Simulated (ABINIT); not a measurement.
Two runs on CsCaH3 (Pm-3m).

Symmetry: Pm-3m, No. 221, cubic system. Conventional cell: a = 4.621 Å, b = 4.621 Å, c = 4.621 Å, α = 90.00°, β = 90.00°, γ = 90.00°. Cs has 12 H at 3.27 Å nearest. Nearest to Ca lie 6 H at 2.31 Å. H has 2 Ca at 2.31 Å and 8 H at 3.27 Å and 4 Cs at 3.27 Å nearest. Farther neighbours are not listed.

```
Cs Ca H
1.0
     4.62119    0.00000    0.00000
     0.00000    4.62119    0.00000
     0.00000    0.00000    4.62119
Cs Ca H
1 1 3
Cartesian
  0.0000 0.0000 0.0000
  2.3106 2.3106 2.3106
  2.3106 0.0000 2.3106
  0.0000 2.3106 2.3106
  2.3106 2.3106 0.0000
```

The cell and positions are those that the Materials Project relaxed with its own functionals (PBE, PBE+U or r2SCAN), kept fixed. Spin-orbit coupling is left out unless a run names it.

The first (ABINIT, G0W0 on LDA, norm-conserving files, 2×2×2 mesh, 76 bands, screening to 106.1 eV, Godby-Needs plasmon pole) moved the gap on the mesh from 2.81 eV to 5.08 eV.

**Question.** What gap does the second give (ABINIT, evGW0 on LDA, norm-conserving files, 2×2×2 mesh, 76 bands, screening to 106.1 eV, Godby-Needs plasmon pole, carried to self-consistency)?

5.49 eV, that is +0.41 eV from the first. Updating the levels in G widens the gap a little.

The 2×2×2 mesh is coarse for this cell, which bears on the long-range parts of exchange and screening.

This is the ideal cubic cell; many perovskites, halides above all, are cubic only on average, and local tilts or off-centring can widen the gap.

Wall times in the study that this comes from, which may hold more runs than are used here (ABINIT, LDA, CsCaH3, 5 atoms, cutoff 31 Ha), all on 4 MPI ranks of Arm Neoverse V2, shared host:

| run | k-mesh | bands | screening cutoff | frequencies | runs | wall time |
| --- | --- | --- | --- | --- | --- | --- |
| SCF | 4×4×4 | – | – | – | 1 | 11 s |
| states at fixed density | 2×2×2 | 82 | – | – | 1 | 22 s |
| screening | 2×2×2 | 76 | 3.9 Ha | plasmon pole | 1 | 6 s |
| G0W0 self-energy | 2×2×2 | 76 | 3.9 Ha | plasmon pole | 1 | 5.3 s |
| evGW0 self-energy, one cycle | 2×2×2 | 76 | 3.9 Ha | plasmon pole | 3 | 22 to 23 s each |

Each time is that of one step. Some steps read the files of earlier runs, which need not all be listed here.

[Paths, hosts, dates, memory and timing lines, banners, echoed tables and standing remarks are left out of the program output.]

[Logs are printed without paths, hosts, clocks, repeated set-up lines and the standing remarks that a program may print on its own settings, such as how far it seeks lower states.]

[Runs of the session that timed out or met a known fault of the program may be left out.]

[Hosts, paths, dates, database ids (printed as entryN), source tags and the programs' standing remarks are cut or masked in the printed files.]

[G0W0 gaps are taken among the corrected bands and points alone; a level outside them can change the order at an edge.]

[Where the unnamed code stands beside ABINIT at settings called matched, ABINIT's density can come from a denser mesh and the files from another edition; pairs whose starting gaps differed by over 0.03 eV were left out, so agreement reads better than it is.]
